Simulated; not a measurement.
# Al_i (4-fold void) in AlN (F-43m), charge 0, part 2 of 3

One charge state (0) of a self-interstitial in AlN (F-43m), run in a cell of 54 host atoms with 1 Al put in.

Plane-wave PAW DFT, PBE; relaxation and single points of a defect supercell.

So far: The starting structure; Geometry, PBE.

## 3. Single point on the relaxed structure

Level of this step: plane-wave PAW DFT, PBE; single point of a neutral defect supercell on the structure relaxed with PBE; PAW set soft_1.

Defect states can disperse in a cell of this size, so the energy is taken again at a 2×2×2 shifted mesh, on the relaxed structure. This run also reports how far each state near the gap is spread, and the spin density at the nuclei.

The sampling is now a 2×2×2 shifted mesh.

File q0_M1.point/input.yaml:

```yaml
crystal:
  checkpoint: "../q0_M1.relax_smeared.run"
  host: checkpoint
basis:
  ecutwfc: 420
  xc_grid: 2
hamiltonian:
  xc: pbe
  pseudopotentials: { kind: paw, paw: { folder: soft_1 } }
kpoints:
  mp_grid: { grid: [2, 2, 2], shift: [0.5, 0.5, 0.5] }
magnetization:
  spin_polarized: true
  initial_magnetization: 1
  spin_locking: { lock_magnetization: hard }
scf:
  occupations: { method: fermi_dirac, width: 0.01 }
  max_iter: 60
output:
  forces: true
  eigenvalues: true
  charged_corrections:
    epsilon: 4.64
    static_epsilon: 8.51
    defect_position: [0.25, 0.916667, 0.25]
  eigenstates: { localisation: true }
  populations: true
  efg: {}
  band_densities: [{ bands: [v1, v1] }, { bands: [c1, c1] }]
  write_density: true
  write_potential: true
  volumetric_format: npy
checkpoint:
  read: "../q0_M1.relax_smeared.run"
  write: "../q0_M1.point.run"
  compress: false
  write_wavefunctions: false
  write_every: 100000
```

On the command line:

```bash
> dft run input.yaml --threads 4 --pin off --max-ram 7536MiB --backend cpu --events-out ev --progress --plain --runs-dir out
```

Numbers of over 12 decimals in the logs are rounded to 6 here.

Output:

```text
[...]
crystal.checkpoint: the structure is that of <dir>, a `relax` run, at its step 20: its result, under pbe at a charge of 0 e; 55 atoms read, 0 with a starting moment; crystal.structure_sha256 for this input is
[...]
Crystal: 55 atoms, lattice volume = 575.972 Å³
Basis set: ecut = 420 eV, 11191 PW (Γ), exchange–correlation on 128×128×128 points (8 copies of the dense FFT grid, shifted against one another)
Bands: 165, of which v1, the nominal top of the filled ones, is band 110 counted from 1 (109 counted from 0)
Symmetry: 1 space group operations
[...]
k-points: 4 of 8 (time reversal used)
[...]
Stability of the state it starts from, as read at its close in the collinear treatment: not read negative (Ritz values of 1 − χ₀K, real part plus size of imaginary part, from 1.1 to 1.5, by its mixing steps under no symmetry); [...]
Starting moments: Σ|m| = 1 μB on 55 of 55 sites; this step starts from the density that it was given
[...]
iter 1 solved again at ethr=2.29e-4 eV; its pass at ethr=3.10e-3 eV (dr2=5.01e-1 eV) is discarded
[...]
SCF iter  10: F=-25481.008395 eV  HF=-25481.008395 eV  |F-HF|=3.24e-10  |Δ(HF+E_count)|=   1.04e-9  Δρ=1.61e-7 (↑1.61e-7 ↓1.52e-7)  dr2=5.36e-10  dr2_m=7.97e-12  M=1.000 μB ∫|m|=1.072 μB  ethr=1.71e-12  ⟨swp⟩=6.0  Hψ=5055  notcnv=0
SCF 1 converged in 10 iterations: F = -25481.008395 eV  dr2 = 5.36e-10
[...]
SCF converged after 10 iterations
[...]
Magnetization: 1.0000 μB (110.0000 up, 109.0000 down)
Absolute magnetization: 1.0738 μB (∫|ρ↑−ρ↓|, with the PAW one-centre terms)
[...]
Per-site moments (μB) at R_I (Å): [(0.00284469, 0.775941), (0.00676208, 0.784655), (0.00319793, 0.743088), [... 52 left out ...]
Free energy (F): -25481.008395 eV
[...]
Internal energy: -25481.008365 eV  (E = F + TS)
E sigma→0 (E₀):  -25481.008380 eV
Entropy (-TS):   -0.000030 eV (-0.001 meV/atom)
Fermi energy:    10.941569 (↑ 11.043198, ↓ 10.371955) eV
[...]
--- Forces (eV/Å), atoms counted from 1 ---
  atom   1  Al     0.05461651    -0.01020221     0.03422638
  atom   2  N      0.01793699    -0.35711848    -0.15869191
  atom   3  Al     0.01679043     0.04100134     0.12199974
  atom   4  N     -0.00982586    -0.01907954    -0.01975428
  [... 11 atoms left out ...]
  atom  16  N     -0.05667745     0.02401568    -0.29538115
  [... 3 atoms left out ...]
  atom  20  N     -0.00524401     0.15036920     0.37017983
  atom  21  Al     0.01978142    -0.11302935    -0.03913654
  [... 10 atoms left out ...]
  atom  32  N     -0.04088809    -0.28655741     0.28829613
  atom  33  Al     0.13107823     0.06640233    -0.04734671
  atom  34  N     -0.09756934     0.27316837    -0.03107834
  [... 20 atoms left out ...]
  atom  55  Al     0.14095850     0.01331218     0.02192545
  max |Σ_I F_I| component: 4.50e-6 eV/Å
--- PAW observables at the nuclei: V_zz in 10²¹ V/m², potentials from the cell's mean, atoms counted from 1 ---
  [... 2 lines on atoms farther from the defect left out ...]
  atom   2  N  V_zz =    -1.679318   η = 0.9857   by run symmetry: allowed
            electrostatic potential = -515.941395 V   contact ρ = 1415.531370 e/Å³   contact ρ_s (e/Å³): all electrons +0.211426, valence +0.213928
  atom   3  Al V_zz =    -3.485801   η = 0.6412   by run symmetry: allowed
[...]
atom   4  N  V_zz =    +0.441669   η = 0.8858   by run symmetry: allowed
[...]
atom  16  N  V_zz =    -1.458279   η = 0.8028   by run symmetry: allowed
[...]
atom  20  N  V_zz =    +1.748257   η = 0.9377   by run symmetry: allowed
[...]
atom  21  Al V_zz =    -3.441024   η = 0.6158   by run symmetry: allowed
[...]
atom  32  N  V_zz =    +1.351741   η = 0.4169   by run symmetry: allowed
[...]
atom  33  Al V_zz =    -5.225946   η = 0.1510   by run symmetry: allowed
[...]
atom  34  N  V_zz =    -1.407281   η = 0.7505   by run symmetry: allowed
[...]
atom  55  Al V_zz =    -3.939624   η = 0.1401   by run symmetry: allowed
[...]
--- Band table (eV; the first three rows and the last of 8) ---
[...]
[... further k-points left out ...]
--- Löwdin populations: 55 sites ---
  site symbol       q [e]    m [muB]
     0     Al      1.9587     0.0273
     1      N      5.9531     0.0102
     2     Al      1.9710     0.0315
     3      N      5.9687     0.0031
  [... 11 atoms left out ...]
    15      N      5.9462     0.0187
  [... 3 atoms left out ...]
    19      N      5.9524     0.0112
    20     Al      1.9733     0.0361
  [... 10 atoms left out ...]
    31      N      5.9933     0.0051
    32     Al      1.9639     0.0310
    33      N      5.9470     0.0174
  [... 20 atoms left out ...]
    54     Al      2.0125     0.0710
  spilling = 0.008477 (of n_electrons = 219.000000)
--- Band densities, each state counted as filled ---
  window                                       electrons  max residual (eV)  cut levels
  bands: [v1, v1]                    1.000000 + 1.000000             1.5e-4           0
  bands: [c1, c1]                    1.000000 + 1.000000             2.1e-4           0
```

Run time: 87 s. Hardware: 4 threads of Arm Neoverse V1, shared host; peak memory 2.2 GiB; 5.6 min of CPU time.

Under PBE at a 2×2×2 shifted mesh the largest force component on this structure is 0.37 eV/Å, so it isn't at rest in these settings.

States next to the filling edge at the first k-point, on the run's own zero (eigenstates.tsv). The participation number counts the atoms that a state is spread over, of 55; bands count from 0.

| spin | band | energy (eV) | occupation | participation | largest share on | share |
| --- | --- | --- | --- | --- | --- | --- |
| down | 103 | 6.655 | 1.00 | 26.8 | N44 | 0.06 |
| down | 104 | 6.702 | 1.00 | 26.7 | N8 | 0.08 |
| down | 105 | 6.832 | 1.00 | 23.5 | N48 | 0.07 |
| down | 106 | 6.915 | 1.00 | 23.9 | N26 | 0.09 |
| down | 107 | 7.066 | 1.00 | 10.6 | N24 | 0.19 |
| down | 108 | 9.691 | 1.00 | 11.3 | Al19 | 0.22 |
| down | 109 | 11.180 | 0.00 | 43.6 | Al55 | 0.06 |
| down | 110 | 11.280 | 0.00 | 41.6 | Al55 | 0.06 |
| down | 111 | 11.385 | 0.00 | 48.9 | Al33 | 0.04 |
| down | 112 | 11.617 | 0.00 | 46.1 | Al3 | 0.05 |
| down | 113 | 11.941 | 0.00 | 48.1 | Al55 | 0.05 |
| up | 104 | 6.697 | 1.00 | 26.7 | N8 | 0.08 |
| up | 105 | 6.828 | 1.00 | 23.4 | N48 | 0.07 |
| up | 106 | 6.910 | 1.00 | 23.8 | N26 | 0.09 |
| up | 107 | 7.059 | 1.00 | 10.7 | N24 | 0.19 |
| up | 108 | 9.605 | 1.00 | 11.4 | Al19 | 0.22 |
| up | 109 | 10.971 | 1.00 | 35.5 | Al55 | 0.09 |
| up | 110 | 11.116 | 0.00 | 42.0 | Al33 | 0.06 |
| up | 111 | 11.247 | 0.00 | 47.8 | Al33 | 0.05 |
| up | 112 | 11.451 | 0.00 | 46.0 | Al3 | 0.04 |
| up | 113 | 11.807 | 0.00 | 48.5 | Al55 | 0.04 |
| up | 114 | 12.025 | 0.00 | 46.8 | Al33 | 0.04 |

Löwdin populations of the atoms near the centre, and their excess over far atoms of the same element, which can also hold differences between inequivalent host sites (the log counts sites from 0):

| atom | distance from the centre (Å) | electrons | excess |
| --- | --- | --- | --- |
| Al55 | 0.61 | 2.013 | 0.054 |
| N20 | 1.98 | 5.952 | -0.041 |
| N2 | 1.99 | 5.953 | -0.040 |
| Al21 | 2.02 | 1.973 | 0.015 |
| Al3 | 2.03 | 1.971 | 0.013 |
| N16 | 2.07 | 5.946 | -0.047 |
| N34 | 2.08 | 5.947 | -0.046 |
| N4 | 2.29 | 5.969 | -0.025 |

The atoms' spheres hold 0.15 of the 1 μB, none over 0.02 μB.

Contact couplings A = (2/3) μ0 ge μB gN μN ρs / (2S h), for each element's most abundant magnetic isotope:

| atom | isotope | distance from the centre (Å) | contact spin density (e/Å³) | A (MHz) |
| --- | --- | --- | --- | --- |
| Al55 | 27Al | 0.61 | 1.29 | 222.6 |
| Al19 | 27Al | 2.50 | 0.181 | 31.2 |
| N16 | 14N | 2.07 | 0.321 | 15.4 |
| N34 | 14N | 2.08 | 0.301 | 14.4 |
| N4 | 14N | 2.29 | 0.281 | 13.5 |
| Al37 | 27Al | 3.61 | 0.0779 | 13.5 |
| Al7 | 27Al | 3.70 | 0.0721 | 12.5 |
| N20 | 14N | 1.98 | 0.248 | 11.9 |
| Al1 | 27Al | 3.61 | 0.0667 | 11.5 |
| Al51 | 27Al | 3.64 | 0.0619 | 10.7 |

Spin density in the bc plane at fractional x = 0.250, through the centre, with atoms of Al within 0.45 Å of it.

Ten even steps from '_' (-0.05 × 1e-2 e/Å³) to '@' (3.77 × 1e-2 e/Å³), each cell a mean:
```
________..----::..________......____________________
__________--++==::..______........__________________
__________::====--..________......__________________
__________..::--::..__________....__________________
____________......__________________________________
____________________________________________________
__________________________________________........__
________________________..........______....::::::..
..____________________..::::::::....____..::--------
::..____________________..::--::::..______::--====--
::..____________________..::----::..______..::--==--
::..______________________..::::::..________..::----
::..________________________........__________....::
____________________________________________________
____________________________..______________..::....
..____......__________............________::--++++--
==..__..........______....::::....________::++%%@@##
++::____..........______....::....________..::++@@@@
++::______........________........__________....==##
--..__________....__________......______________..::
..______________________________..__________________
____________________________________________________
____________________________________________________
__________......____________________________________
```
Columns run along b (9.3 Å), rows up along c (9.3 Å). Atoms in or near the plane, at fractional coordinates: Al at (0.12, 0.94), Al at (0.89, 0.19).

Electrostatic potential energy in the bc plane at fractional x = 0.250, through the centre, with atoms of Al within 0.45 Å of it. With pseudopotentials it is smooth inside the atoms' cores, unlike the true potential.

Ten even steps from '0' (-7 eV) to '9' (11 eV), each cell a mean:
```
72153167311037886311479999
85134158842147898766789999
98510048997778999999999999
89875468999999988899999988
68998776568999976578999865
13799973013799972125899841
00379973010379972000589840
00058985111058984110168862
21158998520157987410168886
75568999875567888754468888
88889999998888888888888888
78999988899998666899999877
36899976679998522479999853
01589973136898500048999840
11158872001688720016899850
00037874100378863125666763
31147887411368887655421245
66668898865678999887401104
58899999998899999998603730
37999998999999988899831550
26899987789999865679983000
45689974126899851136998632
52136872000589851002799986
51011574121168973000589998
```
Columns run along b (9.3 Å; values clipped at the 3rd and 97th percentile), rows up along c (9.3 Å). Atoms in or near the plane, at fractional coordinates: Al at (0.12, 0.94), Al at (0.89, 0.19).

Valence density in the bc plane at fractional x = 0.250, through the centre, with atoms of Al within 0.45 Å of it. It is the smooth field of the valence electrons, not physical close to the nuclei.

Values in e/Å³, 13 rows by 16 columns, each cell a mean:
```
0.16 0.17 0.13 0.32 0.36 0.24 0.17 0.15 0.10 0.08 0.12 0.19 0.17 0.09 0.05 0.07
0.09 0.14 0.16 0.31 0.39 0.26 0.16 0.14 0.11 0.08 0.08 0.12 0.14 0.11 0.08 0.07
0.15 0.14 0.15 0.20 0.27 0.25 0.16 0.14 0.14 0.13 0.14 0.15 0.15 0.14 0.13 0.15
0.24 0.20 0.13 0.12 0.16 0.20 0.19 0.15 0.13 0.15 0.19 0.21 0.18 0.13 0.13 0.19
0.19 0.20 0.13 0.08 0.09 0.16 0.21 0.18 0.11 0.10 0.14 0.19 0.19 0.12 0.09 0.13
0.12 0.15 0.12 0.07 0.06 0.09 0.14 0.16 0.12 0.09 0.10 0.13 0.16 0.12 0.09 0.09
0.14 0.14 0.13 0.11 0.11 0.12 0.12 0.13 0.13 0.14 0.15 0.14 0.16 0.15 0.13 0.13
0.19 0.18 0.14 0.13 0.18 0.23 0.20 0.13 0.12 0.16 0.26 0.28 0.19 0.17 0.17 0.19
0.22 0.20 0.13 0.10 0.14 0.22 0.25 0.16 0.10 0.11 0.22 0.36 0.30 0.21 0.19 0.20
0.20 0.18 0.12 0.07 0.07 0.12 0.17 0.14 0.09 0.07 0.11 0.19 0.25 0.18 0.14 0.19
0.22 0.19 0.14 0.09 0.08 0.10 0.12 0.13 0.10 0.09 0.11 0.13 0.16 0.15 0.10 0.16
0.34 0.23 0.18 0.14 0.14 0.17 0.16 0.14 0.13 0.15 0.19 0.18 0.13 0.12 0.17 0.31
0.37 0.27 0.19 0.23 0.21 0.18 0.20 0.16 0.11 0.13 0.21 0.26 0.18 0.09 0.09 0.21
```
Columns run along b (9.3 Å), rows up along c (9.3 Å). Atoms in or near the plane, at fractional coordinates: Al at (0.12, 0.94), Al at (0.89, 0.19).

(Part 2 of 3 ends here.)

[Logs are printed without paths, hosts, clocks, repeated set-up lines and the standing remarks that a program may print on its own settings, such as how far it seeks lower states.]

[Hosts, paths, dates, database ids (printed as entryN), source tags and the programs' standing remarks are cut or masked in the printed files.]

[A defect's name tells the site on which it was built; relaxed atoms can leave that site.]

[For some hosts the program warned that the k-mesh of the response run may be too coarse for force constants and the static dielectric constant; such warnings are not shown here.]
